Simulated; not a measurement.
## SnO2 (model structure): what the settings do to the optical spectrum

How far do the settings move the optical read-outs of SnO2 (model structure)? The cell was made here by substitution or stacking, whether or not such a phase is known.

Calculated with an electronic-structure code; DFT, PBE, plane-wave PAW, default files, scalar-relativistic, independent-particle optical response without local fields.

This is a report of a sequence of runs, with most program output left out.

**1. The structure**

The cell holds 3 atoms: 1 Sn and 2 O. Its edges and angles: a = 2.936 Å, b = 2.936 Å, c = 28.469 Å, α = 90.0°, β = 90.0°, γ = 120.0°. All S replaced by O in a single layer of SnS2. Vacuum lies along c. The height across the vacuum is the one that the program set for its solve, not the one typed.

**2. Relaxation**

Spectra hang on bond lengths, so the cell is first brought to its minimum.

This step: DFT, PBE, plane-wave PAW, default files, scalar-relativistic, relaxation.

File input.yaml:

```yaml
crystal:
  lattice:
    - [2.9364645, 0.0, 0.0]
    - [-1.46823225, 2.54305285, 0.0]
    - [0.0, 0.0, 18.92206428]
  atoms:
    - { symbol: Sn, position: [0.0, 0.0, 0.49999265] }
    - { symbol: O, position: [0.66666667, 0.33333333, 0.56168202] }
    - { symbol: O, position: [0.33333333, 0.66666667, 0.43831798] }
  periodic: [true, true, false]
kpoints:
  mp_grid: { grid: [10, 10, 1] }
scf:
  occupations: { method: fermi_dirac, width: 0.05 }
hamiltonian:
  xc: pbe
  pseudopotentials: { kind: paw }
output:
  forces: true
  stress: true
relax:
  f_tol: 0.02
  max_steps: 50
  cell: {}
```

The run is started by

```
$ dft run input.yaml --threads 4 --pin off --max-ram 8192MiB --backend cpu --events-out ev --progress --plain --runs-dir out
```

The job ended after 8.8 s (4 threads of AMD EPYC 7B13 (Zen 3), shared host; peak memory 0.59 GiB; 27 s of CPU time).

With the open boundary the program solves in a cell lengthened to 28.5 Å along the normal; volumes below are of that cell.

The steps of the relaxation:

```tsv
step	energy less that of the first step (eV)	largest force component (eV/Å)	volume (Å³)
1	0.0000	0.2825	212.59
2	-0.6674	0.0280	233.87
3	-0.8138	0.0644	249.31
4	-0.8158	0.0261	252.03
5	-0.8157	0.0050	252.27
6*	-0.9038	0.0155	252.27
7	-0.9079	0.0004	255.96
8	-0.9075	0.0002	256.75
9*	-0.9114	0.0002	256.75
```

Relaxation steps marked * repeat the geometry before them on a plane-wave basis chosen anew for their cell, so energy and pressure can jump there.

Forces are held to the 12 operations that the run works with; a distortion that breaks them can't arise in this run.

```tsv
cell as run	before	after	change
a (Å)	2.936	3.227	+9.9 %
b (Å)	2.936	3.227	+9.9 %
```

The atoms that moved most (Å, along periodic axes as changes of fractional coordinates times the final cell, across vacuum about the mean position):

```tsv
atom	dx	dy	dz	length
O2	0.000	0.000	-0.155	0.155
O3	0.000	0.000	0.155	0.155
```

Final coordinates:

```xyz
3
Lattice="3.2270 0.0000 0.0000 -1.6135 2.7947 0.0000 0.0000 0.0000 28.4686" Properties=species:S:1:pos:R:3
Sn    0.0000    0.0000    9.4610
O     1.6135    0.9316   10.4729
O     0.0000    1.8631    8.4491
```

The relaxation ends with a largest force component of 2.3e-4 eV/Å.

**3. Spectrum**

The spectrum is a sum over vertical transitions between filled and empty bands at the fixed density, so many empty bands are needed.

This step: DFT, PBE, plane-wave PAW, default files, scalar-relativistic, independent-particle optical response without local fields.

File input.yaml:

```yaml
crystal:
  lattice:
    - [3.2270406535, 0.0, 0.0]
    - [-1.6135203267, 2.794699185, 0.0]
    - [0.0, 0.0, 17.02]
  atoms:
    - { symbol: Sn, position: [0.0, 0.0, 0.5] }
    - { symbol: O, position: [0.6666666667, 0.3333333333, 0.559454896] }
    - { symbol: O, position: [0.3333333333, 0.6666666667, 0.440545104] }
kpoints:
  mp_grid: { grid: [9, 9, 1] }
scf:
  occupations: { method: fixed }
hamiltonian:
  xc: pbe
  pseudopotentials: { kind: paw }
output:
  optics:
    e_range: [0, 12]
    de: 0.05
    sigma: 0.05
    nscf_kmesh: { grid: [18, 18, 1] }
    bands: { spectra_wanted_up_to: 12 }
```

Wall time 10 s (4 threads); peak memory 0.8 GiB; 38 s of CPU time.

Numbers from this step:

```
static polarisability along x                         : 1.363 Å
onset (0.5 % absorbance, or the direct gap if higher) : 3.467 eV
strongest absorbance peak                             : 7.804 eV
peak absorbance                                       : 21.44 %
least direct gap on the mesh                          : 3.174 eV
bands summed                                          : 29
spectra valid up to                                   : 16.09 eV
program's estimate of the k-sum error in Im epsilon   : 0.22 %
electrons in the f-sum                                : 9.268
```

Table of absorbance of the free sheet, E ∥ x or y by photon energy; read off at these points:

```tsv
photon energy (eV)	absorbance of the free sheet, E ∥ x or y (%)
3.00	0
3.50	0.575
4.00	3.31
4.50	3.19
5.00	3.19
5.50	3.46
6.00	2.66
6.50	5.99
7.00	5.70
7.50	8.66
7.80	21.4
8.00	14.5
8.25	16.2
8.50	10.0
9.00	7.44
9.50	9.78
9.75	10.3
10.00	3.35
10.50	2.62
11.00	4.52
11.50	4.94
12.00	5.92
```

**4. Line width, 0.3 eV**

Only the lines' width or shape changes, not the transitions.

input.yaml: that of step 3 with these lines changed.

```diff
@@ -20,3 +20,3 @@
     de: 0.05
-    sigma: 0.05
+    sigma: 0.3
     nscf_kmesh: { grid: [18, 18, 1] }
```

The job ended after 8.8 s (4 threads; peak memory 0.7 GiB; 32 s of CPU time).

Numbers from this step:

* static polarisability along x: 1.364 Å
* onset (0.5 % absorbance, or the direct gap if higher): 3.412 eV
* strongest absorbance peak: 7.905 eV
* peak absorbance: 15.86 %
* bands summed: 31
* spectra valid up to: 15.93 eV
* program's estimate of the k-sum error in Im epsilon: 0.93 %
* electrons in the f-sum: 9.604

The runs together. Absorbance of the free sheet against photon energy; read off at these points:

```tsv
photon energy (eV)	base run (%)	line width, 0.3 eV (%)
2.500	0	4.5e-5
2.750	0	0.00174
3.000	0	0.0269
3.250	0.0396	0.192
3.500	0.575	0.769
3.750	1.68	1.94
4.000	3.31	2.94
4.250	3.24	3.19
4.500	3.19	3.18
4.750	3.17	3.17
5.000	3.19	3.20
5.250	3.26	3.27
5.500	3.46	3.33
5.750	3.23	3.16
6.000	2.66	2.96
6.250	3.02	3.54
6.500	5.99	4.92
6.750	5.74	5.70
7.000	5.70	5.98
7.250	6.42	7.15
7.500	8.66	10.6
7.750	19.0	15.0
7.800	21.4	15.5
7.900	16.9	15.9
8.000	14.5	15.6
8.250	16.2	13.7
8.500	10.0	10.9
8.750	8.04	8.62
9.000	7.44	7.73
9.250	7.48	7.92
9.500	9.78	8.39
9.750	10.3	7.09
10.000	3.35	4.42
10.250	2.87	3.06
10.500	2.62	2.96
10.750	4.01	3.71
11.000	4.52	4.44
11.250	4.89	4.74
11.500	4.94	4.93
11.750	4.88	5.44
12.000	5.92	6.94
```

The static polarisability stays at 1.36 Å, the least direct gap stays at 3.17 eV, the onset goes from 3.47 to 3.41 eV and the strongest peak goes from 7.80 to 7.91 eV, at about the same cost.

**5. Scissors of 0.8 eV**

A scissors shift moves all empty bands up rigidly, as a cheap stand-in for the quasiparticle correction.

input.yaml: that of step 4 with these lines changed.

```diff
@@ -20,3 +20,4 @@
     de: 0.05
-    sigma: 0.3
+    sigma: 0.05
+    scissors: 0.8
     nscf_kmesh: { grid: [18, 18, 1] }
```

It took 9.8 s on 4 threads; peak memory 0.81 GiB.

This step gave:

| Property | Result |
| --- | --- |
| static polarisability along x | 1.235 Å |
| onset (0.5 % absorbance, or the direct gap if higher) | 4.230 eV |
| strongest absorbance peak | 8.604 eV |
| peak absorbance | 23.06 % |
| least direct gap on the mesh | 3.974 eV |
| bands summed | 27 |
| spectra valid up to | 16.27 eV |
| program's estimate of the k-sum error in Im epsilon | 0.23 % |
| electrons in the f-sum | 8.899 |

The runs together. Absorbance of the free sheet against photon energy; read off at these points:

```tsv
photon energy (eV)	base run (%)	scissors of 0.8 eV (%)
3.000	0	0
3.250	0.0396	0
3.500	0.575	0
3.750	1.68	0
4.000	3.31	0.0501
4.250	3.24	0.568
4.500	3.19	1.24
4.750	3.17	3.98
5.000	3.19	3.84
5.250	3.26	3.73
5.500	3.46	3.70
5.750	3.23	3.68
6.000	2.66	3.72
6.250	3.02	3.86
6.500	5.99	3.83
6.750	5.74	3.09
7.000	5.70	2.89
7.250	6.42	4.78
7.500	8.66	6.50
7.750	19.0	6.24
7.800	21.4	6.31
8.000	14.5	6.83
8.250	16.2	8.90
8.500	10.0	17.6
8.600	9.08	23.0
8.750	8.04	16.6
9.000	7.44	16.9
9.250	7.48	11.5
9.500	9.78	9.07
9.750	10.3	8.18
10.000	3.35	7.96
10.250	2.87	9.80
10.500	2.62	10.8
10.750	4.01	3.67
11.000	4.52	3.17
11.250	4.89	2.84
11.500	4.94	3.22
11.750	4.88	5.10
12.000	5.92	5.06
```

The static polarisability goes from 1.36 to 1.24 Å, the least direct gap goes from 3.17 to 3.97 eV, the onset goes from 3.47 to 4.23 eV and the strongest peak goes from 7.80 to 8.60 eV, at about the same cost.

**6. Cost and result**

Times are for 4 threads of AMD EPYC 7B13 (Zen 3), shared host. The series side by side:

```tsv
no.	run	static polarisability along x (Å)	least direct gap on the mesh (eV)	onset (0.5 % absorbance, or the direct gap if higher) (eV)	strongest absorbance peak (eV)	time	memory (GiB)
1	spectrum	1.363	3.174	3.467	7.804	10 s	0.80
2	line width, 0.3 eV	1.364	3.174	3.412	7.905	8.8 s	0.70
3	scissors of 0.8 eV	1.235	3.974	4.230	8.604	9.8 s	0.81
```

**7. Results**

| Property | Result |
| --- | --- |
| static polarisability along x | 1.36 Å |
| onset (0.5 % absorbance, or the direct gap if higher) | 3.47 eV |
| strongest absorbance peak | 7.80 eV |
| peak absorbance | 21.4 % |

**Reading.** The static polarisability moves most in “scissors of 0.8 eV” (-9 %). It changes by under 1 % in “line width, 0.3 eV”. In the base run the highest peak of the absorbance is 21.4 % of normally incident light, at 7.80 eV (E ∥ x, up to 12 eV). Across the runs of step 6 the static polarisability along x runs from 1.24 Å (scissors of 0.8 eV) to 1.36 Å (line width, 0.3 eV). Excitons and phonon-assisted transitions are missing, and so are local fields; PBE gaps are as a rule too small, which pulls the onset down and the polarisability up. In the base run ε includes the program's bounded estimate of what the bands above those summed add. Spin-orbit coupling is left out although heavy atoms are present. In the base run the cell is 17.0 Å high, and the in-plane polarisability is (ε − 1) times that height over 4π; a run in another cell uses its own height.

[Logs are printed without paths, hosts, clocks, repeated set-up lines and the standing remarks that a program may print on its own settings, such as how far it seeks lower states.]

[Hosts, paths, dates, database ids (printed as entryN), source tags and the programs' standing remarks are cut or masked in the printed files.]
